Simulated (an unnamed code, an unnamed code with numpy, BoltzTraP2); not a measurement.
# Carriers in RbO, part 4 of 4

How do electrons and holes move in RbO? Find the band edges, their curvature and the transport coefficients against doping.

unnamed code; DFT LDA, scalar-relativistic, plane waves, PAW.

So far, gap on the ground-state mesh (eV): step 2 (a first look on a coarse mesh) 1.57; step 3 (relaxing cell and atoms, k-mesh 8×8×8, smearing width 0.02 eV) 1.76; step 9 (k-mesh 8×8×8, smearing width 0.01 eV, other band count) 1.76.

The database entry behind the starting cell has ideal inner coordinates that were not refined, so it need not match the best structure at ambient conditions.

### 11. BoltzTraP2

BoltzTraP2 reads the same dense bands, as an independent check.

This step: DFT LDA, scalar-relativistic, plane waves, PAW; rigid bands, constant relaxation time (BoltzTraP2 26.3.1).

Launch:

```console
btp2 -vv -n 2 interpolate -m 5 -e -0.1 -E 0.1 boltztrap.boltztrap
btp2 -vv -n 2 integrate interpolation.bt2 300:801:250
```

Numbers of over 12 decimals in the logs are rounded to 6 here.

The log of the run:

```text
[... loader messages cut ...]
INFO    │ successfully loaded a VASP calculation
INFO    │ Fermi energy: 0.269677
INFO    │ Number of independent second-order linear response tensors: 3
INFO    │ Nvalence (before BANDANA) = 30.0
INFO    │ BANDANA output
INFO    │ 13 0.207097 0.220148 True
INFO    │ 14 0.208045 0.237312 True
INFO    │ 15 0.303082 0.376310 True
INFO    │ 16 0.351374 0.406812 True
INFO    │ Nvalence (after BANDANA chops off low and high lying bands) = 4.0
INFO    │ there are 280 irreducible k points in the input
INFO    │ 1400 irreducible k points have been requested
INFO    │ 8 unique rotations
INFO    │ 11200 total k points in the sphere
INFO    │ 1560 irreducible k points have been generated
INFO    │ the interpolation took 0.163 s
INFO    │ about to save the results to <dir>
INFO    │ saving the results took 0.0319 s
INFO    │ successfully loaded a BT2 calculation
INFO    │ Fermi energy: 0.269677
INFO    │ sucessfully loaded interpolation.bt2
INFO    │ rebuilding the bands took 0.142 s
INFO    │ computing the DOS took 0.0688 s
INFO    │ smoothing the DOS took 0.000472 s
INFO    │ Temperatures: [300. 550. 800.]
INFO    │ Fermi level from DFT: 0.269677
INFO    │ Refined Fermi level: 0.269719
INFO    │ Intrinsic chemical potential for each T: [0.26971908 0.26971908 0.26971908]
INFO    │ Chemical potentials: [0.23058805 0.23106236 0.23153668 0.23201099 0.23248531 0.23295963
INFO    │  ...
INFO    │ computing the FD moments took 0.066 s
INFO    │ trace output file: interpolation.trace
INFO    │ conductivity/seebeck output file: interpolation.condtens
INFO    │ Hall coefficient output file: interpolation.halltens
INFO    │ JSON output file: interpolation.btj
```

Run time: 3.3 s. Hardware: 2 threads of Arm Neoverse V2, shared host; peak memory 0.48 GiB; 3.5 s of CPU time.

Resolved: 1.6 or more steps of the interpolation mesh to the thermal or Fermi wavevector, and some 400 points in the thermal shell; interpolated between the rows of .condtens and .halltens to the stated doping. Transport, by row:

```
T (K)  doping (cm^-3, + holes)  mu - E_VBM (eV)  S x (uV/K)  S y (uV/K)  S z (uV/K)  sigma/tau x (1/(Ω m s))  sigma/tau y (1/(Ω m s))  sigma/tau z (1/(Ω m s))  kappa_e/tau x (W/(m K s))  kappa_e/tau y (W/(m K s))  kappa_e/tau z (W/(m K s))  R_H xyz, B along z (cm³/C)  resolved by the mesh
  300                 -1.00e21            2.076         -29       -27.7         -28                  4.38e19                  1.63e19                  4.05e19                    3.10e14                    1.17e14                    2.91e14                    -0.00561                    no
  300                 -3.00e20            1.904       -72.8       -56.6       -72.4                  1.45e19                  6.41e18                  1.38e19                    9.63e13                    4.24e13                    9.14e13                     -0.0199                    no
  300                 -1.00e20            1.826      -134.1      -119.5      -130.6                  4.99e18                  2.60e18                  4.82e18                    3.09e13                    1.45e13                    3.03e13                     -0.0617                    no
  300                 -3.00e19            1.774      -218.9      -209.2      -214.6                  1.49e18                  8.16e17                  1.48e18                    9.04e12                    4.29e12                    8.73e12                      -0.212                    no
  300                 -1.00e19            1.739      -306.4      -299.1      -303.5                  4.99e17                  2.74e17                  4.96e17                    2.97e12                    1.41e12                    2.83e12                      -0.643                    no
  300                 -1.00e18            1.676      -501.4      -495.1      -499.2                  5.00e16                  2.74e16                  4.96e16                    2.94e11                    1.41e11                    2.80e11                       -6.48                    no
  300                  1.00e18           0.1141       594.2         596       590.3                  8.60e15                  1.70e16                  1.27e16                    4.75e10                    9.44e10                    6.81e10                        6.22                   yes
  300                  1.00e19           0.0536       396.8       398.5       392.9                  8.59e16                  1.70e17                  1.27e17                    4.77e11                    9.51e11                    6.83e11                       0.622                   yes
  300                  3.00e19            0.023       304.1       305.7       300.5                  2.57e17                  5.09e17                  3.78e17                    1.44e12                    2.88e12                    2.06e12                       0.207                   yes
  300                  1.00e20          -0.0154       207.2       208.5       203.8                  8.49e17                  1.68e18                  1.24e18                    4.90e12                    9.86e12                    6.92e12                       0.062                   yes
  300                  3.00e20          -0.0633       129.5       131.1       125.3                  2.48e18                  4.94e18                  3.58e18                    1.52e13                    3.07e13                    2.10e13                      0.0207                   yes
  300                  1.00e21          -0.1499        66.9        69.5        60.5                  7.54e18                  1.54e19                  1.03e19                    5.06e13                    1.04e14                    6.71e13                     0.00614                   yes
  550                 -1.00e21            2.071       -54.1       -52.6       -52.3                  4.31e19                  1.62e19                  4.00e19                    5.25e14                    2.04e14                    4.82e14                    -0.00567                   yes
  550                 -3.00e20            1.892      -120.1      -103.5      -118.5                  1.42e19                  6.06e18                  1.34e19                    1.55e14                    6.65e13                    1.46e14                     -0.0198                    no
  550                 -1.00e20              1.8      -198.2      -178.9      -195.5                  4.86e18                  2.31e18                  4.66e18                    5.03e13                    2.19e13                    4.81e13                      -0.061                   yes
  550                 -3.00e19            1.728      -294.5      -276.1      -291.2                  1.47e18                  7.26e17                  1.42e18                    1.49e13                    6.49e12                    1.43e13                      -0.206                   yes
  550                 -1.00e19            1.671      -386.8      -368.8      -383.4                  4.90e17                  2.45e17                  4.75e17                    4.94e12                    2.15e12                    4.74e12                      -0.621                   yes
  550                 -1.00e18             1.56      -584.1      -566.4      -580.7                  4.91e16                  2.46e16                  4.76e16                    4.93e11                    2.14e11                    4.72e11                       -6.23                   yes
  550                  1.00e18           0.2551       676.6       679.5       667.7                  8.00e15                  1.60e16                  1.14e16                    8.00e10                    1.64e11                    1.00e11                        6.21                   yes
  550                  1.00e19           0.1453       478.6       481.5       469.6                  7.99e16                  1.60e17                  1.13e17                    8.04e11                    1.65e12                    1.00e12                       0.621                   yes
  550                  3.00e19           0.0918       384.8       387.7       375.8                  2.39e17                  4.80e17                  3.39e17                    2.42e12                    4.95e12                    3.00e12                       0.207                   yes
  550                  1.00e20           0.0297       284.1         287       274.6                  7.90e17                  1.59e18                  1.11e18                    8.10e12                    1.66e13                    9.98e12                       0.062                   yes
  550                  3.00e20          -0.0359       197.4       200.4       186.8                  2.31e18                  4.68e18                  3.21e18                    2.46e13                    5.04e13                    2.97e13                      0.0206                   yes
  550                  1.00e21          -0.1338       117.3       120.5       102.9                  7.09e18                  1.46e19                  9.35e18                    8.25e13                    1.68e14                    9.27e13                      0.0061                   yes
  800                 -1.00e21            2.063       -77.3         -75       -73.6                  4.21e19                  1.59e19                  3.88e19                    7.02e14                    2.75e14                    6.23e14                    -0.00571                   yes
  800                 -3.00e20            1.872      -155.1      -140.8      -152.5                  1.38e19                  5.73e18                  1.30e19                    2.05e14                    8.67e13                    1.88e14                     -0.0197                   yes
  800                 -1.00e20            1.763      -240.2      -222.3      -237.3                  4.72e18                  2.10e18                  4.49e18                    6.68e13                    2.87e13                    6.23e13                     -0.0604                   yes
  800                 -3.00e19            1.667      -340.1      -321.4      -336.9                  1.43e18                  6.52e17                  1.36e18                    1.99e13                    8.53e12                    1.86e13                      -0.203                   yes
  800                 -1.00e19            1.588      -433.6      -414.8      -430.4                  4.77e17                  2.20e17                  4.56e17                    6.61e12                    2.84e12                    6.19e12                      -0.611                   yes
  800                 -1.00e18            1.427      -631.4      -612.6      -628.2                  4.77e16                  2.21e16                  4.57e16                    6.59e11                    2.83e11                    6.18e11                       -6.12                   yes
  800                  1.00e18           0.4163       733.9       735.2       714.4                  7.21e15                  1.46e16                  9.65e15                    1.08e11                    2.08e11                    1.06e11                        6.23                   yes
  800                  1.00e19           0.2571       535.7         537       516.2                  7.20e16                  1.46e17                  9.63e16                    1.08e12                    2.08e12                    1.05e12                       0.623                   yes
  800                  3.00e19           0.1803       441.6       442.8       421.9                  2.16e17                  4.37e17                  2.88e17                    3.25e12                    6.24e12                    3.16e12                       0.207                   yes
  800                  1.00e20           0.0938       339.8       340.9       319.6                  7.12e17                  1.45e18                  9.47e17                    1.08e13                    2.08e13                    1.04e13                      0.0622                   yes
  800                  3.00e20           0.0085       250.5       251.3       228.7                  2.09e18                  4.25e18                  2.73e18                    3.25e13                    6.18e13                    3.06e13                      0.0206                   yes
  800                  1.00e21          -0.1039         164         163       136.7                  6.43e18                  1.32e19                  7.97e18                    1.06e14                    1.97e14                    9.24e13                     0.00609                   yes
```

Where its mesh resolves the carriers it lies within 1 µV/K of the own sums, in the mean over directions.

### 12. Transport again, with the gap or the interpolation changed

Another number of star functions tests whether the interpolation has settled.

This step: DFT LDA, scalar-relativistic, plane waves, PAW (unnamed code with numpy post-processing).

Mean of the diagonal. The Seebeck coefficient by n-type doping:

```
n-type doping (cm^-3)  300 K (μV/K)  600 K (μV/K)  900 K (μV/K)
               1.0e17          -697          -786          -836
               1.0e18          -498          -588          -638
               3.0e18          -404          -493          -544
               1.0e19          -303          -390          -441
               3.0e19          -214          -298          -347
               1.0e20          -127          -200          -247
               3.0e20           -68          -122          -161
               1.0e21         -29.3         -57.8         -83.6
```

Mean of the diagonal. Table of Seebeck coefficient by p-type doping:

```
p-type doping (cm^-3)  300 K (μV/K)  600 K (μV/K)  900 K (μV/K)
               1.0e17           792           885           932
               1.0e18           594           687           745
               3.0e18           499           592           651
               1.0e19           396           488           547
               3.0e19           304           395           453
               1.0e20           206           293           351
               3.0e20           128           206           260
               1.0e21          65.7           122           169
```

Settings: bands on 12×12×12 points, 684 star functions (2 a point), sums on 48×55×60; no shift of the gap.

For p-type 1e18 cm⁻³ at 900 K the Seebeck coefficient goes from 745 to 745 µV/K.

### 13. Outcome

```yaml
gap: 1.761 eV, indirect
valence_band_maximum: Γ
conduction_band_minimum: Γ–Y0 at 0.28
electron_masses_m: 0.549, 0.555, 0.886
electron_valleys: 2
hole_masses_m: 1.57, 1.97, 3.03
seebeck_coefficient_at_300_k_n_type_1e19_cm_minus3_x_y_z: -306, -296, -305 µV/K
seebeck_coefficient_at_300_k_p_type_1e19_cm_minus3_x_y_z: 397, 399, 393 µV/K
```

What this shows: RbO has an indirect gap of 1.76 eV at this level, from Γ to Γ–Y0 at 0.28, with conductivity masses of 0.63 mₑ (from the curvature) for electrons and 2.0 mₑ for holes. The conduction valley is anisotropic: its heaviest mass is 1.6 times its lightest. At 1e20 cm⁻³ and 300 K the power factor over τ is larger for electrons, by a factor of 1.3; equal relaxation times are assumed, which favours heavy bands. BoltzTraP2 and the finer own interpolation differ by 0 µV/K in the median over 6 shared points, 0 at most. Between 1e17 and 1e18 cm⁻³ the Seebeck coefficient of holes falls by 198 µV/K, the (k/e) ln 10 = 198 µV/K a decade of a non-degenerate gas. Semilocal functionals usually give gaps that are too small, and light masses that are too light along with them. Spin–orbit coupling is left out, which can shift and split bands of the heavier elements. Heavy hole masses rest on level differences of a few meV, which the changing plane-wave count disturbs at this cutoff; they can be off by a quarter.

[Launcher and loader lines and one remark on files are left out of these logs.]

[Logs are printed without paths, hosts, clocks, repeated set-up lines and the standing remarks that a program may print on its own settings, such as how far it seeks lower states.]

[Hosts, paths, dates, database ids (printed as entryN), source tags and the programs' standing remarks are cut or masked in the printed files.]
